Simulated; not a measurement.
# The substitutional impurity I_S in CdS (P6_3mc) at charge 0

How does the lattice of CdS (P6_3mc) respond to I_S at charge 0, and which states lie at the filling edge? The model is a cell of 72 host atoms with 1 S taken out and 1 I put in.

Program: an electronic-structure code. Level of theory: plane-wave PAW DFT, r2SCAN; relaxation and single points of a defect supercell. Results are calculated unless marked as measured.

### 1. Set-up

The cell holds 72 atoms: 36 Cd, 35 S and 1 I. Its edges and angles: a = 12.492 Å, b = 12.492 Å, c = 13.535 Å, α = 90.0°, β = 90.0°, γ = 120.0°. It derives from CdS (space group P6_3mc). Nearest the centre at fractional (0.556, 0.444, 0.438): I35 at 0.00 Å, Cd30 at 2.54 Å, Cd62 at 2.54 Å, Cd38 at 2.54 Å, Cd33 at 2.55 Å, S32 at 4.15 Å, S28 at 4.15 Å, S64 at 4.15 Å.

Coordinates:

```xyz
72
Lattice="12.4917 0.0000 0.0000 -6.2458 10.8181 0.0000 0.0000 0.0000 13.5350" Properties=species:S:1:pos:R:3 pbc="T T T"
Cd    2.0819    1.2020    3.3845
Cd    0.0000    2.4040    0.0007
S     2.0819    1.2020    5.9344
S     0.0000    2.4040    2.5506
Cd    2.0819    1.2020   10.1520
Cd    0.0000    2.4040    6.7682
S     2.0819    1.2020   12.7019
S     0.0000    2.4040    9.3181
Cd    0.0000    4.8080    3.3845
Cd   -2.0819    6.0101    0.0007
S     0.0000    4.8080    5.9344
S    -2.0819    6.0101    2.5506
Cd    0.0000    4.8080   10.1520
Cd   -2.0819    6.0101    6.7682
S     0.0000    4.8080   12.7019
S    -2.0819    6.0101    9.3181
Cd   -2.0819    8.4141    3.3845
Cd   -4.1639    9.6161    0.0007
S    -2.0819    8.4141    5.9344
S    -4.1639    9.6161    2.5506
Cd   -2.0819    8.4141   10.1520
Cd   -4.1639    9.6161    6.7682
S    -2.0819    8.4141   12.7019
S    -4.1639    9.6161    9.3181
Cd    6.2458    1.2020    3.3845
Cd    4.1639    2.4040    0.0007
S     6.2458    1.2020    5.9344
S     4.1639    2.4040    2.5506
Cd    6.2458    1.2020   10.1520
Cd    4.1639    2.4040    6.7682
S     6.2458    1.2020   12.7019
S     4.1639    2.4040    9.3181
Cd    4.1639    4.8080    3.3845
Cd    2.0819    6.0101    0.0007
I     4.1639    4.8080    5.9344
S     2.0819    6.0101    2.5506
Cd    4.1639    4.8080   10.1520
Cd    2.0819    6.0101    6.7682
S     4.1639    4.8080   12.7019
S     2.0819    6.0101    9.3181
Cd    2.0819    8.4141    3.3845
Cd    0.0000    9.6161    0.0007
S     2.0819    8.4141    5.9344
S     0.0000    9.6161    2.5506
Cd    2.0819    8.4141   10.1520
Cd    0.0000    9.6161    6.7682
S     2.0819    8.4141   12.7019
S     0.0000    9.6161    9.3181
Cd   10.4097    1.2020    3.3845
Cd    8.3278    2.4040    0.0007
S    10.4097    1.2020    5.9344
S     8.3278    2.4040    2.5506
Cd   10.4097    1.2020   10.1520
Cd    8.3278    2.4040    6.7682
S    10.4097    1.2020   12.7019
S     8.3278    2.4040    9.3181
Cd    8.3278    4.8080    3.3845
Cd    6.2458    6.0101    0.0007
S     8.3278    4.8080    5.9344
S     6.2458    6.0101    2.5506
Cd    8.3278    4.8080   10.1520
Cd    6.2458    6.0101    6.7682
S     8.3278    4.8080   12.7019
S     6.2458    6.0101    9.3181
Cd    6.2458    8.4141    3.3845
Cd    4.1639    9.6161    0.0007
S     6.2458    8.4141    5.9344
S     4.1639    9.6161    2.5506
Cd    6.2458    8.4141   10.1520
Cd    4.1639    9.6161    6.7682
S     6.2458    8.4141   12.7019
S     4.1639    9.6161    9.3181
```

The host's dielectric constants go in as inputs: (6.29, 6.29, 6.38) for the electrons alone, (9.82, 9.82, 10.49) with the ions, computed on the host (DFPT, PBEsol, on the r2SCAN cell), and a cell off the functional's own equilibrium shifts the ionic part.

The cell's shortest repeat is 12.5 Å.

Spin is on, and the cell's moment is fixed at 1 μB.

### 2. Relaxation, r2SCAN

Each atom starts 0.05 Å or so off its site in a random direction: a symmetric start keeps its symmetry, and would miss off-centre moves and Jahn–Teller distortions. Forces are taken at one point at (¼, ¼, ¼). The electron count is odd, so at least one spin is unpaired; this run locks the moment at 1 μB.

File q0_M1.relax/input.yaml:

```yaml
crystal:
  lattice:
    - [4.16389271, -3.0e-08, 0.0]
    - [-2.08194633, 3.60603688, 0.0]
    - [0.0, 0.0, 6.76750797]
  atoms:
    - { symbol: Cd, position: [0.66666667, 0.33333333, 0.50010522] }
    - { symbol: Cd, position: [0.33333333, 0.66666667, 0.00010522] }
    - { symbol: S, position: [0.66666667, 0.33333333, 0.87689478] }
    - { symbol: S, position: [0.33333333, 0.66666667, 0.37689478] }
  supercell: [3, 3, 2]
  defects: [{ substitution: { at: 34, symbol: I } }]
basis:
  ecutwfc: 500
  xc_grid: 2
hamiltonian:
  xc: r2scan
  pseudopotentials: { kind: paw, paw: { folder: soft_1 } }
kpoints:
  mp_grid: { grid: [1, 1, 1], shift: [0.25, 0.25, 0.25] }
magnetization:
  spin_polarized: true
  initial_magnetization: 1
  spin_locking: { lock_magnetization: hard }
scf:
  occupations: { method: fixed }
  max_iter: 60
output:
  forces: true
  charged_corrections: { epsilon: [6.29, 6.29, 6.38], static_epsilon: [9.82, 9.82, 10.49] }
relax:
  f_tol: 0.02
  max_steps: 80
  random_displacement: { amplitude: 0.05, seed: 8710 }
checkpoint:
  write: "../q0_M1.relax.run"
  compress: false
  write_wavefunctions: true
  write_every: 100000
```

Launch:

```bash
$ dft run input.yaml --threads 32 --pin off --max-ram 56524MiB --backend cuda --events-out ev --progress --plain --runs-dir out --max-vram 78GiB
```

Numbers of over 12 decimals in the logs are rounded to 6 here.

Log:

```text
[... repeated set-up lines and file paths are left out, and long positions are rounded to six places ...]
Warning: This run holds its total moment fixed (magnetization.spin_locking.lock_magnetization: hard) and mixes its density by anderson or broyden (scf.mixing.algorithm, typed or taken by auto). [...]
Engine: dft, aarch64-unknown-linux-gnu
Pseudopotentials: kind: paw
Pseudopotential: Cd, paw, valence charge 20, recommended cutoff 500 eV (meta_gga), soft_1/Cd.paw
Pseudopotential: S, paw, valence charge 6, recommended cutoff 500 eV (meta_gga), soft_1/S.paw
Pseudopotential: I, paw, valence charge 17, recommended cutoff 500 eV (meta_gga), soft_1/I.paw
Functional definition: r2SCAN
  parameter k0 = 0.174
  parameter k1 = 0.065
  parameter a1 = 4.9479
  exchange = r2scan_x(k0 = k0, k1 = k1, a1 = a1)
  correlation = r2scan_c
[...]
Crystal: 72 atoms, lattice volume = 1829.073 Å³
Basis set: ecut = 500 eV, 46549 PW (Γ), exchange–correlation on 192×192×200 points (8 copies of the dense FFT grid, shifted against one another)
Bands: 569, of which v1, the nominal top of the filled ones, is band 474 counted from 1 (473 counted from 0)
Symmetry: 1 space group operations
k-points: 1
Non-local potential: Cd, projectors of the file, l = 0: 3, l = 1: 2, l = 2: 2, l = 3: 1
Non-local potential: S, projectors of the file, l = 0: 2, l = 1: 2, l = 2: 1
Non-local potential: I, projectors of the file, l = 0: 2, l = 1: 2, l = 2: 2, l = 3: 1
PAW form: soft (Blöchl's): semilocal exchange-correlation on the pseudo side does not see the compensation charge
PAW frozen core: Cd, regenerated for the run's functional (the file was generated under x = pbe(κ = 0.804, μ = 0.219515), c = pbe(β = 0.066725))
PAW frozen core: S, regenerated for the run's functional (the file was generated under x = pbe(κ = 0.804, μ = 0.219515), c = pbe(β = 0.066725))
PAW frozen core: I, regenerated for the run's functional (the file was generated under x = pbe(κ = 0.804, μ = 0.219515), c = pbe(β = 0.066725))
PAW one-centre angular grid: Cd, 590 points (default); XC on 160 Gauss nodes
PAW one-centre angular grid: S, 302 points (default); XC on 160 Gauss nodes
PAW one-centre angular grid: I, 590 points (default); XC on 160 Gauss nodes
Initial density: superposition of atomic densities (chi_scale 0.1, normalization cell, long waves kept (reshape's long-wave potential 0.21 eV rms))
Starting moments: Σ|m| = 1 μB on 72 of 72 sites
Initial wavefunctions: pseudopotential atomic-orbital guess
[...]
Functional: x = r2scan, c = r2scan; τ floored in thin density (d = 2e-4 eV/Å³)
SCF iter   1: F=—  HF=-336947.652615 eV  |F-HF|=—  |Δ(HF+E_count)|=         —  Δρ=1.73e-2 (↑1.66e-2 ↓1.73e-2)  dr2=3.28e1  dr2_τ=1.41e-1  dr2_m=5.82e-3  M=1.000 μB ∫|m|=1.000 μB  β_m=1.20  ethr=3.10e-3  ⟨swp⟩=6.0  Hψ=3272  notcnv=0  defer=186
preconditioner: auto → Resta (q_TF=auto, 2.445 Å⁻¹)  ε∞=4.2  [insulator: Δε(μ)=0.528 eV  Ē_g=12.317 eV  n_scr=442 (ndim 8)  ℏωp=22.1 eV  f_vac=0.079  ε∞_Penn≈4.2]
spin=Collinear: Resta preconditioning applied to the charge; magnetization (m = ρ↑ − ρ↓) channel mixes plain (no charge-response kernel on spin).
SCF iter   2: F=—  HF=-336944.057098 eV  |F-HF|=—  |Δ(HF+E_count)|=    3.60e0  Δρ=1.13e-2 (↑1.13e-2 ↓1.13e-2)  dr2=1.43e1  dr2_τ=1.14e-1  dr2_m=1.33e-4  M=1.000 μB ∫|m|=1.031 μB  β_m=1.20  ethr=3.10e-3  ⟨swp⟩=2.0  Hψ=1920  notcnv=0  defer=184  κ⁻¹=1.0e0(r=1)
[...]
SCF 1 converged in 13 iterations: F = -336942.532159 eV  dr2 = 4.34e-7
[...]
SCF 2 converged in 8 iterations: F = -336944.488428 eV  dr2 = 1.39e-5
[...]
SCF 3 converged in 8 iterations: F = -336945.297813 eV  dr2 = 1.42e-5
[...]
SCF 4 converged in 8 iterations: F = -336945.368611 eV  dr2 = 5.36e-6
[...]
SCF 5 converged in 8 iterations: F = -336945.374703 eV  dr2 = 1.09e-6
[...]
SCF 6 converged in 10 iterations: F = -336945.374791 eV  dr2 = 1.70e-8
[...]
SCF 7 converged in 8 iterations: F = -336945.376733 eV  dr2 = 2.19e-7
[...]
SCF 8 converged in 3 iterations: F = -336945.376733 eV  dr2 = 1.93e-8
[...]
SCF 9 converged in 2 iterations: F = -336945.376733 eV  dr2 = 1.04e-8
[...]
- { symbol: S, position: [0.111589, 0.555860, 0.687214] }
    - { symbol: Cd, position: [0.222797, 0.777580, 0.250633] }
    - { symbol: Cd, position: [0.111874, 0.888393, 0.000640] }
    - { symbol: S, position: [0.222379, 0.777862, 0.438911] }
    - { symbol: S, position: [0.111843, 0.888330, 0.188659] }
    - { symbol: Cd, position: [0.222633, 0.777525, 0.749406] }
    - { symbol: Cd, position: [0.111050, 0.889488, 0.498955] }
    - { symbol: S, position: [0.222327, 0.777817, 0.937530] }
    - { symbol: S, position: [0.111622, 0.888696, 0.687205] }
    - { symbol: Cd, position: [0.556683, 0.110263, 0.247848] }
    - { symbol: Cd, position: [0.442619, 0.219086, -0.005259] }
    - { symbol: S, position: [0.558016, 0.110170, 0.436809] }
    - { symbol: S, position: [0.442059, 0.216925, 0.184298] }
    - { symbol: Cd, position: [0.557251, 0.108580, 0.751865] }
    - { symbol: Cd, position: [0.427867, 0.189204, 0.511272] }
    - { symbol: S, position: [0.556676, 0.109982, 0.939125] }
    - { symbol: S, position: [0.443541, 0.220054, 0.694197] }
    - { symbol: Cd, position: [0.556376, 0.444107, 0.213375] }
    - { symbol: Cd, position: [0.442720, 0.557635, -0.005018] }
    - { symbol: I, position: [0.556094, 0.444835, 0.435743] }
    - { symbol: S, position: [0.442457, 0.557918, 0.184556] }
    - { symbol: Cd, position: [0.555965, 0.444231, 0.751027] }
    - { symbol: Cd, position: [0.427223, 0.572931, 0.511081] }
    - { symbol: S, position: [0.555614, 0.444528, 0.940149] }
    - { symbol: S, position: [0.443585, 0.556317, 0.693826] }
    - { symbol: Cd, position: [0.556854, 0.778845, 0.247863] }
    - { symbol: Cd, position: [0.442940, 0.888462, 0.000578] }
    - { symbol: S, position: [0.558156, 0.781524, 0.436791] }
    - { symbol: S, position: [0.443874, 0.888293, 0.188641] }
    - { symbol: Cd, position: [0.557093, 0.780852, 0.751798] }
    - { symbol: Cd, position: [0.444655, 0.889395, 0.499107] }
    - { symbol: S, position: [0.556690, 0.780128, 0.939084] }
    - { symbol: S, position: [0.444235, 0.888590, 0.687278] }
    - { symbol: Cd, position: [0.889350, 0.110940, 0.250429] }
    - { symbol: Cd, position: [0.778241, 0.221913, 0.000465] }
    - { symbol: S, position: [0.889057, 0.111160, 0.438638] }
    - { symbol: S, position: [0.778280, 0.221811, 0.188646] }
    - { symbol: Cd, position: [0.889228, 0.110842, 0.750335] }
    - { symbol: Cd, position: [0.778671, 0.221647, 0.501979] }
    - { symbol: S, position: [0.888894, 0.111208, 0.938349] }
    - { symbol: S, position: [0.777995, 0.222145, 0.689204] }
    - { symbol: Cd, position: [0.889989, 0.443549, 0.247684] }
    - { symbol: Cd, position: [0.781251, 0.557675, -0.005554] }
    - { symbol: S, position: [0.890277, 0.442142, 0.436633] }
    - { symbol: S, position: [0.783496, 0.558286, 0.184045] }
    - { symbol: Cd, position: [0.891703, 0.442976, 0.751900] }
    - { symbol: Cd, position: [0.812219, 0.572863, 0.511434] }
    - { symbol: S, position: [0.890210, 0.443395, 0.939172] }
    - { symbol: S, position: [0.779978, 0.556419, 0.694163] }
    - { symbol: Cd, position: [0.889908, 0.778950, 0.247747] }
    - { symbol: Cd, position: [0.778256, 0.890380, 0.000377] }
    - { symbol: S, position: [0.890067, 0.781224, 0.436633] }
    - { symbol: S, position: [0.778390, 0.889534, 0.188559] }
    - { symbol: Cd, position: [0.891690, 0.781113, 0.751843] }
    - { symbol: Cd, position: [0.778725, 0.890886, 0.502092] }
    - { symbol: S, position: [0.890321, 0.780354, 0.939109] }
    - { symbol: S, position: [0.777958, 0.888766, 0.689297] }
```

Elapsed: 19 s, on 1 × NVIDIA GB200 with 32 threads of Arm Neoverse V2, shared host; peak memory 4.6 GiB.

The steps of the relaxation:

```
step  energy less that of the first step (eV)  largest force component (eV/Å)
   1                                   0.0000                          3.3887
   2                                  -1.9563                          1.3823
   3                                  -2.7657                          0.3995
   4                                  -2.8365                          0.1209
   5                                  -2.8425                          0.0458
   6                                  -2.8426                          0.0787
   7                                  -2.8446                          0.0080
   8                                  -2.8446                          0.0083
```

The atoms that moved most (Å, from the sites as typed, ahead of the random displacement, the mean shift of all atoms taken out):

```
atom      dx      dy      dz  length
Cd33   0.010  -0.004  -0.493   0.493
Cd38  -0.326   0.188   0.153   0.406
Cd62   0.319   0.187   0.157   0.402
Cd30  -0.004  -0.358   0.155   0.390
 S32   0.000  -0.024   0.081   0.085
 S64   0.019   0.009   0.081   0.083
 S60   0.052   0.029  -0.056   0.082
Cd58   0.027   0.023  -0.073   0.081
```

The largest force component ends at 0.0083 eV/Å, within the tolerance of 0.02 eV/Å. The energy fell by 2.84 eV, counted from the randomly displaced start.

Neighbours of I35 at the end:

```
atom  distance (Å)
Cd30         2.948
Cd62         2.954
Cd38         2.961
Cd33         3.010
 S67         4.187
 S59         4.191
 S36         4.192
 S27         4.193
 S43         4.193
  S3         4.193
 S11         4.197
 S60         4.202
 S28         4.203
 S40         4.251
```

(Part 1 of 2 ends here.)

[Logs are printed without paths, hosts, clocks, repeated set-up lines and the standing remarks that a program may print on its own settings, such as how far it seeks lower states.]

[Hosts, paths, dates, database ids (printed as entryN), source tags and the programs' standing remarks are cut or masked in the printed files.]

[A defect's name tells the site on which it was built; relaxed atoms can leave that site.]

[For some hosts the program warned that the k-mesh of the response run may be too coarse for force constants and the static dielectric constant; such warnings are not shown here.]
